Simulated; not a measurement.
## Al3GaN4 (Pm): V_Ga, q = +1

One charge state (+1) of a vacancy in Al3GaN4 (Pm), run in a cell of 96 host atoms with 1 Ga taken out.

Method: plane-wave PAW DFT, PBEsol; relaxation and single points of a defect supercell at fixed charge in a uniform background.

Most raw output is cut from this account.

## 1. Starting point

The cell holds 95 atoms: 36 Al, 11 Ga and 48 N. Cell: a = 10.087 Å, b = 9.390 Å, c = 10.836 Å, α = 90.0°, β = 90.0°, γ = 90.0°. It derives from Al3GaN4 (space group Pm). Nearest the centre at fractional (0.750, 0.667, 0.333): N71 at 1.93 Å, N86 at 1.93 Å, N87 at 1.94 Å, N84 at 1.96 Å, N37 at 3.09 Å, Al83 at 3.10 Å, Al66 at 3.10 Å, Al82 at 3.10 Å. The cell carries charge +1.

Known beforehand: the electronic dielectric constant, (4.99, 4.79, 4.80), and the static one, (9.98, 8.63, 8.67), from a response run on this crystal (DFPT, PBEsol) at that run's own cell.

The cell's shortest repeat is 9.4 Å.

The run is spin-polarised, with the moment locked to 2 μB.

## 2. Relaxing the atoms, PBEsol

Each atom starts 0.05 Å or so off its site in a random direction: a symmetric start keeps its symmetry, and would miss off-centre moves and Jahn–Teller distortions. Forces are taken at one point at (¼, ¼, ¼). The cell holds 1 electron fewer than the neutral one, with a uniform background that keeps it neutral on the whole. The moment is locked at 2 μB to get this spin state; other moments, where tried, are runs of their own.

File qp1_M2.relax/input.yaml:

```yaml
crystal:
  lattice:
    - [5.04346018, 0.0, 0.00012639]
    - [0.0, 3.13005226, 0.0]
    - [-0.00322408, 0.0, 5.41800952]
  atoms:
    - { symbol: Al, position: [0.50022857, 0.5, 0.16733093] }
    - { symbol: Al, position: [0.00091951, 0.5, 0.83480524] }
    - { symbol: Al, position: [0.00108727, 0.0, 0.33169215] }
    - { symbol: Ga, position: [0.49941951, 0.0, 0.66620202] }
    - { symbol: "N", position: [0.11117457, 0.0, 0.66632662] }
    - { symbol: "N", position: [0.12245535, 0.5, 0.16715505] }
    - { symbol: "N", position: [0.6251239, 0.5, 0.84019356] }
    - { symbol: "N", position: [0.62319033, 0.0, 0.32629544] }
  supercell: [2, 3, 2]
  defects: [{ vacancy: 83 }]
total_charge: 1
basis:
  ecutwfc: 420
  xc_grid: 2
hamiltonian:
  xc: pbesol
kpoints:
  mp_grid: { grid: [1, 1, 1], shift: [0.25, 0.25, 0.25] }
magnetization:
  spin_polarized: true
  initial_magnetization: 2
  spin_locking: { lock_magnetization: hard }
scf:
  occupations: { method: fixed }
  max_iter: 100
output:
  forces: true
  charged_corrections: { epsilon: [4.99, 4.79, 4.8], static_epsilon: [9.98, 8.63, 8.67] }
relax:
  f_tol: 0.02
  max_steps: 80
  random_displacement: { amplitude: 0.05, seed: 978 }
checkpoint:
  write: "../qp1_M2.relax.run"
  compress: false
  write_wavefunctions: true
  write_every: 100000
```

Run with:

```bash
dft run input.yaml --threads 4 --pin off --max-ram 14131MiB --backend cpu --events-out ev --progress --plain --runs-dir out
```

It took 6.1 min on 4 threads of Arm Neoverse V2, shared host; peak memory 3.7 GiB.

The steps of the relaxation:

```csv
step,energy less that of the first step (eV),largest force component (eV/Å)
1,0.0000,1.8662
2,-2.0893,1.0293
3,-2.8828,0.1243
4,-2.8916,0.0571
5,-2.8930,0.0344
6,-2.8937,0.0024
```

The atoms that moved most (Å, from the sites as typed, ahead of the random displacement, the mean shift of all atoms taken out):

```csv
atom,dx,dy,dz,length
N84,-0.214,-0.002,0.007,0.214
N87,0.068,-0.001,-0.202,0.213
N86,0.062,0.170,0.099,0.207
N71,0.050,-0.163,0.091,0.193
Al73,-0.030,0.017,0.039,0.052
Al88,-0.025,-0.007,0.043,0.051
Ga52,-0.025,-0.002,-0.040,0.047
Ga68,-0.026,0.000,-0.037,0.045
```

The largest force component ends at 0.0024 eV/Å, within the tolerance of 0.02 eV/Å. The energy fell by 2.89 eV, counted from the randomly displaced start.

The atoms nearest to the centre after the run:

```csv
atom,distance (Å)
N71,2.124
N86,2.134
N87,2.164
N84,2.174
N37,3.075
Al82,3.118
Al83,3.121
Al66,3.125
Ga52,3.127
Ga68,3.132
Al18,3.135
Al34,3.141
Al81,3.148
Al35,3.150
Al65,3.153
Al73,3.154
```

## 3. Single point

Defect states can disperse in a cell of this size, so the energy is taken again at a 2×2×2 shifted mesh, on the relaxed structure. This run also reports how far each state near the gap is spread, and the spin density at the nuclei.

The sampling is now a 2×2×2 shifted mesh.

File qp1_M2.point/input.yaml:

```yaml
crystal:
  checkpoint: "../qp1_M2.relax.run"
  host: checkpoint
total_charge: 1
basis:
  ecutwfc: 420
  xc_grid: 2
hamiltonian:
  xc: pbesol
kpoints:
  mp_grid: { grid: [2, 2, 2], shift: [0.5, 0.5, 0.5] }
magnetization:
  spin_polarized: true
  initial_magnetization: 2
  spin_locking: { lock_magnetization: hard }
scf:
  occupations: { method: fermi_dirac, width: 0.01 }
  max_iter: 100
output:
  forces: true
  eigenvalues: true
  charged_corrections:
    epsilon: [4.99, 4.79, 4.8]
    static_epsilon: [9.98, 8.63, 8.67]
    defect_position: [0.74971, 0.666667, 0.333101]
  eigenstates: { localisation: true }
  populations: true
  efg: {}
checkpoint:
  read: "../qp1_M2.relax.run"
  write: "../qp1_M2.point.run"
  compress: false
  write_wavefunctions: false
  write_every: 100000
```

It took 4.9 min on 4 threads; peak memory 6.6 GiB; 19 min of CPU time.

Under PBEsol at a 2×2×2 shifted mesh the largest force component on this structure is 0.06 eV/Å.

States next to the filling edge at the first k-point, on the run's own zero (eigenstates.tsv). The participation number counts the atoms that a state is spread over, of 95; bands count from 0.

```csv
spin,band,energy (eV),occupation,participation,largest share on,share
down,238,6.975,1.00,52.1,N15,0.04
down,239,6.999,1.00,47.9,N23,0.04
down,240,7.028,1.00,44.1,N79,0.06
down,241,7.061,1.00,53.5,N7,0.04
down,242,7.225,1.00,54.9,N15,0.04
down,243,7.247,1.00,42.1,N47,0.06
down,244,7.594,0.00,10.2,N84,0.21
down,245,8.037,0.00,5.0,N86,0.33
down,246,8.067,0.00,5.7,N84,0.34
down,247,11.769,0.00,84.1,Ga36,0.02
down,248,12.247,0.00,83.4,Al50,0.02
up,240,6.940,1.00,51.8,N79,0.04
up,241,7.006,1.00,46.6,N63,0.05
up,242,7.022,1.00,54.2,N7,0.04
up,243,7.061,1.00,59.0,N7,0.03
up,244,7.224,1.00,37.8,N31,0.06
up,245,7.235,1.00,57.2,N15,0.03
up,246,7.804,0.00,2.8,N71,0.59
up,247,11.745,0.00,84.4,Ga36,0.02
up,248,12.243,0.00,83.2,Al50,0.02
up,249,12.505,0.00,82.8,Ga76,0.02
up,250,12.655,0.00,90.7,Ga60,0.02
```

Under PBEsol at the first k-point of a 2×2×2 shifted mesh, the highest filled state is spin down, spread over 42 of 95 atoms, and the lowest empty one, 0.35 eV above it, is spin down, spread over 10 of 95 atoms.

Valence electrons by atom (Löwdin), nearest atoms first, with the excess over far atoms of the same element, which can also hold differences between inequivalent host sites (the log counts sites from 0):

```csv
atom,distance from the centre (Å),electrons,excess
N71,2.12,5.643,-0.284
N86,2.13,5.648,-0.279
N87,2.16,5.727,-0.200
N84,2.17,5.724,-0.203
N37,3.07,5.919,-0.008
Al82,3.12,1.902,-0.004
Al83,3.12,1.912,0.006
Al66,3.13,1.902,-0.005
```

The largest moments in the atoms' spheres: N87 0.49, N84 0.49, N86 0.48, N71 -0.43, N94 0.05, N23 0.05 μB.

Contact couplings A = (2/3) μ0 ge μB gN μN ρs / (2S h), for each element's most abundant magnetic isotope:

```csv
atom,isotope,distance from the centre (Å),contact spin density (e/Å³),A (MHz)
Ga52,69Ga,3.13,-0.569,-45.4
Ga68,69Ga,3.13,0.506,40.4
Al81,27Al,3.15,-0.158,-13.7
Ga36,69Ga,5.03,0.169,13.5
Al65,27Al,3.15,-0.151,-13.1
Al82,27Al,3.12,-0.148,-12.8
Al83,27Al,3.12,-0.143,-12.4
Al66,27Al,3.13,-0.143,-12.4
Al88,27Al,3.16,-0.141,-12.2
Al35,27Al,3.15,-0.128,-11.1
```

## 4. One more run at this charge

The same structure is run with another model, to see what that does to the forces and levels; the change is named below.

File qp1_M2.try0/input.yaml:

```yaml
crystal:
  lattice:
    - [10.08692036, 0.0, 0.00025278]
    - [0.0, 9.39015678, 0.0]
    - [-0.00644816, 0.0, 10.83601904]
  atoms:
    - { symbol: Al, position: [0.24956527, 0.16639343, 0.08249379] }
    - { symbol: Al, position: [0.00150217, 0.16632945, 0.41661585] }
    - { symbol: Al, position: [0.00135788, -0.00017099, 0.16478739] }
    - { symbol: Ga, position: [0.25029162, 0.00059894, 0.33169461] }
    - { symbol: "N", position: [0.05673469, 0.00012361, 0.33191938] }
    - { symbol: "N", position: [0.0609253, 0.166335, 0.08252843] }
    - { symbol: "N", position: [0.31250129, 0.16633364, 0.41969632] }
    - { symbol: "N", position: [0.31147356, 0.00024735, 0.16226247] }
    - { symbol: Al, position: [0.2496414, 0.16634587, 0.58317477] }
    - { symbol: Al, position: [0.0010062, 0.16639125, 0.91625772] }
    - { symbol: Al, position: [0.00112129, -0.00037953, 0.66513529] }
    - { symbol: Ga, position: [0.24933192, -0.00012469, 0.83249095] }
    - { symbol: "N", position: [0.05544105, -0.0004039, 0.83238943] }
    - { symbol: "N", position: [0.06073649, 0.16641563, 0.58266312] }
    - { symbol: "N", position: [0.3122951, 0.16650614, 0.9193193] }
    - { symbol: "N", position: [0.31144588, 0.0001235, 0.66270945] }
    - { symbol: Al, position: [0.25064475, 0.49866838, 0.08239535] }
    - { symbol: Al, position: [0.00361081, 0.4998236, 0.41653555] }
    - { symbol: Al, position: [0.00134181, 0.3329059, 0.16471879] }
    - { symbol: Ga, position: [0.24985038, 0.33204711, 0.33178773] }
    - { symbol: "N", position: [0.05617074, 0.3326717, 0.33197098] }
    - { symbol: "N", position: [0.06253515, 0.49887261, 0.08270712] }
    - { symbol: "N", position: [0.31117606, 0.49895288, 0.41967992] }
    - { symbol: "N", position: [0.31137009, 0.33253452, 0.16240846] }
    - { symbol: Al, position: [0.25023586, 0.49973949, 0.58419745] }
    - { symbol: Al, position: [0.00102229, 0.49964879, 0.91693881] }
    - { symbol: Al, position: [0.00101119, 0.33330166, 0.66487173] }
    - { symbol: Ga, position: [0.24922431, 0.33290894, 0.83244266] }
    - { symbol: "N", position: [0.0553007, 0.33314566, 0.83221025] }
    - { symbol: "N", position: [0.0617112, 0.50019244, 0.58319265] }
    - { symbol: "N", position: [0.31256794, 0.49957916, 0.91909613] }
    - { symbol: "N", position: [0.31122259, 0.33277184, 0.66263197] }
    - { symbol: Al, position: [0.25073219, 0.83406828, 0.08239812] }
    - { symbol: Al, position: [0.00423586, 0.83336382, 0.41692917] }
    - { symbol: Al, position: [0.00394816, 0.66629826, 0.16438585] }
    - { symbol: Ga, position: [0.2512786, 0.66639418, 0.33217569] }
    - { symbol: "N", position: [0.05454873, 0.66654133, 0.33222625] }
    - { symbol: "N", position: [0.06262091, 0.83377925, 0.08278744] }
    - { symbol: "N", position: [0.31182375, 0.83359423, 0.4197437] }
    - { symbol: "N", position: [0.3108493, 0.66636163, 0.16192004] }
    - { symbol: Al, position: [0.25054435, 0.83307376, 0.5843268] }
    - { symbol: Al, position: [0.00122668, 0.83305042, 0.91705579] }
    - { symbol: Al, position: [0.00102817, 0.66657362, 0.66560265] }
    - { symbol: Ga, position: [0.249212, 0.66637546, 0.83296737] }
    - { symbol: "N", position: [0.05532634, 0.66635598, 0.83286327] }
    - { symbol: "N", position: [0.06223005, 0.83280649, 0.5834446] }
    - { symbol: "N", position: [0.31259351, 0.83329387, 0.91910237] }
    - { symbol: "N", position: [0.31122796, 0.66633987, 0.66311287] }
    - { symbol: Al, position: [0.74987148, 0.16655321, 0.08212745] }
    - { symbol: Al, position: [0.49987442, 0.16635819, 0.41722199] }
    - { symbol: Al, position: [0.49933196, 0.00038156, 0.16481535] }
    - { symbol: Ga, position: [0.74707043, -0.00039797, 0.32875749] }
    - { symbol: "N", position: [0.55496095, 0.00043867, 0.33208813] }
    - { symbol: "N", position: [0.56135864, 0.16647119, 0.08292291] }
    - { symbol: "N", position: [0.8126104, 0.1660529, 0.4188981] }
    - { symbol: "N", position: [0.81201739, 0.00065539, 0.16185702] }
    - { symbol: Al, position: [0.74936126, 0.16654985, 0.58297543] }
    - { symbol: Al, position: [0.49979939, 0.16648069, 0.91703209] }
    - { symbol: Al, position: [0.49975756, 0.00063558, 0.66604362] }
    - { symbol: Ga, position: [0.74886401, 0.00058606, 0.83313366] }
    - { symbol: "N", position: [0.55563503, 9.385e-05, 0.83280163] }
    - { symbol: "N", position: [0.56110053, 0.1664818, 0.5829372] }
    - { symbol: "N", position: [0.81287899, 0.16656638, 0.91889414] }
    - { symbol: "N", position: [0.81169193, 0.00021549, 0.66332811] }
    - { symbol: Al, position: [0.74785746, 0.49636061, 0.08234403] }
    - { symbol: Al, position: [0.50001752, 0.49639739, 0.41889572] }
    - { symbol: Al, position: [0.49928758, 0.33249688, 0.16488729] }
    - { symbol: Ga, position: [0.74694886, 0.33314138, 0.32906294] }
    - { symbol: "N", position: [0.55483589, 0.33238492, 0.33227649] }
    - { symbol: "N", position: [0.56044697, 0.49886008, 0.08267939] }
    - { symbol: "N", position: [0.81732578, 0.48244266, 0.42781285] }
    - { symbol: "N", position: [0.81194993, 0.33232954, 0.16200237] }
    - { symbol: Al, position: [0.74698523, 0.50162847, 0.58663681] }
    - { symbol: Al, position: [0.4998918, 0.49953287, 0.91614743] }
    - { symbol: Al, position: [0.49957602, 0.33233138, 0.66593513] }
    - { symbol: Ga, position: [0.74885872, 0.3324915, 0.83264286] }
    - { symbol: "N", position: [0.55561976, 0.33283483, 0.83262688] }
    - { symbol: "N", position: [0.55981819, 0.49971256, 0.58418606] }
    - { symbol: "N", position: [0.81267647, 0.49931766, 0.9190477] }
    - { symbol: "N", position: [0.81165108, 0.33315566, 0.66237427] }
    - { symbol: Al, position: [0.74776175, 0.83676082, 0.08277458] }
    - { symbol: Al, position: [0.5006782, 0.83653846, 0.41891685] }
    - { symbol: Al, position: [0.50063892, 0.66642684, 0.16203846] }
    - { symbol: "N", position: [0.53422302, 0.66622182, 0.33316551] }
    - { symbol: "N", position: [0.56042298, 0.83393507, 0.08268918] }
    - { symbol: "N", position: [0.81855497, 0.85124058, 0.42859217] }
    - { symbol: "N", position: [0.81815959, 0.66637452, 0.14384285] }
    - { symbol: Al, position: [0.7474425, 0.83231893, 0.58702706] }
    - { symbol: Al, position: [0.49989916, 0.8334009, 0.91622575] }
    - { symbol: Al, position: [0.49908301, 0.66653575, 0.66618757] }
    - { symbol: Ga, position: [0.74930587, 0.66644399, 0.83375278] }
    - { symbol: "N", position: [0.55570763, 0.66649541, 0.83292629] }
    - { symbol: "N", position: [0.56021135, 0.83330797, 0.58429749] }
    - { symbol: "N", position: [0.81288493, 0.83321813, 0.91962481] }
    - { symbol: "N", position: [0.81157565, 0.66666457, 0.66358401] }
  host:
    repeats: [2, 3, 2]
    atoms:
      - { symbol: Al, position: [0.50022857, 0.5, 0.16733093] }
      - { symbol: Al, position: [0.00091951, 0.5, 0.83480524] }
      # ... 6 more atoms of the perfect host
total_charge: 1
basis:
  ecutwfc: 420
  xc_grid: 3
hamiltonian:
  xc: pbesol
kpoints:
  mp_grid: { grid: [1, 1, 1], shift: [0.25, 0.25, 0.25] }
magnetization:
  spin_polarized: true
  initial_magnetization: 2
  spin_locking: { lock_magnetization: hard }
scf:
  occupations: { method: fixed }
  max_iter: 100
output:
  forces: true
  eigenvalues: true
  charged_corrections:
    epsilon: [4.99, 4.79, 4.8]
    static_epsilon: [9.98, 8.63, 8.67]
    defect_position: [0.74971, 0.666667, 0.333101]
```

Elapsed: 1.9 min, on 4 threads; peak memory 3.7 GiB; 7.5 min of CPU time.

The change under test: basis.xc_grid = 3 (was 2). Keys that steer the run, such as step limits, occupations and the start, can differ too, as the input shows.

With another functional, other potentials or another cell content the total energies don't compare. The largest force component is 0.141 eV/Å, against 0.002 at the end of the first run.

From the caveats of place-levels on the PBEsol run of this state at a 2×2×2 shifted mesh, each cut to its opening words:

- charge +1 (2 μB): it parts from the run at its places by a charge that spreads by about 1.7 Å along one vector (1.6 Å or more is wide), by its potential at epsilon [4.99, 4.79, [...]
- charge +1 (2 μB): its displacements don't fall off away from the defect: farther atoms stand 0.01 Å off the host's places

## 5. Summary of results

```
charge                                                                 : +1
total moment                                                           : 2.00 μB, locked in the input
energy gained in the first finished relaxation of this state as set up : 2.89 eV, from the randomly displaced start
largest displacement from the ideal sites                              : 0.21 Å
atoms nearest to the centre                                            : N 2.12, N 2.13, N 2.16, N 2.17, N 3.07, Al 3.12, Al 3.12, Al 3.13, Ga 3.13, Ga 3.13, Al 3.14, Al 3.14, Al 3.15, Al 3.15 Å
highest filled state at the first k-point                              : spin down, spread over 42 of 95 atoms
lowest empty state at the first k-point                                : 0.35 eV above it, spin down, spread over 10 of 95 atoms
largest moment in an atom's sphere                                     : 0.49 μB on N87; 2 others come within a tenth of that
```

**Reading.** At charge +1 the cell relaxes by 2.89 eV from its start (a figure that depends in part on that start) in its first finished relaxation; after the last one (PBEsol) atoms stand up to 0.21 Å from the ideal sites; at the first k-point the highest filled state is spread over 42 of 95 atoms and the lowest empty one lies 0.35 eV above it. place-levels (PBEsol) holds charge +1 at 2 μB (lowest) and 0 μB (0.46 eV over the lowest), and puts (+1/0) at -0.14 eV above the valence top, with a gap of 3.48 eV. The energy fell by 2.894 eV from the randomly displaced start; against the sites as typed, N84 ends farthest off, by 0.21 Å, once the mean shift is taken out. Against a neutral run at the same places, place-levels reads the difference in charge as wide (1.67 Å where it is widest against the cell, wide from 1.63 Å); the carrier so read can be that of either run. Keep in mind: PBEsol makes the gap too small and tends to spread out bound carriers.

[Logs are printed without paths, hosts, clocks, repeated set-up lines and the standing remarks that a program may print on its own settings, such as how far it seeks lower states.]

[Hosts, paths, dates, database ids (printed as entryN), source tags and the programs' standing remarks are cut or masked in the printed files.]

[A defect's name tells the site on which it was built; relaxed atoms can leave that site.]

[For some hosts the program warned that the k-mesh of the response run may be too coarse for force constants and the static dielectric constant; such warnings are not shown here.]
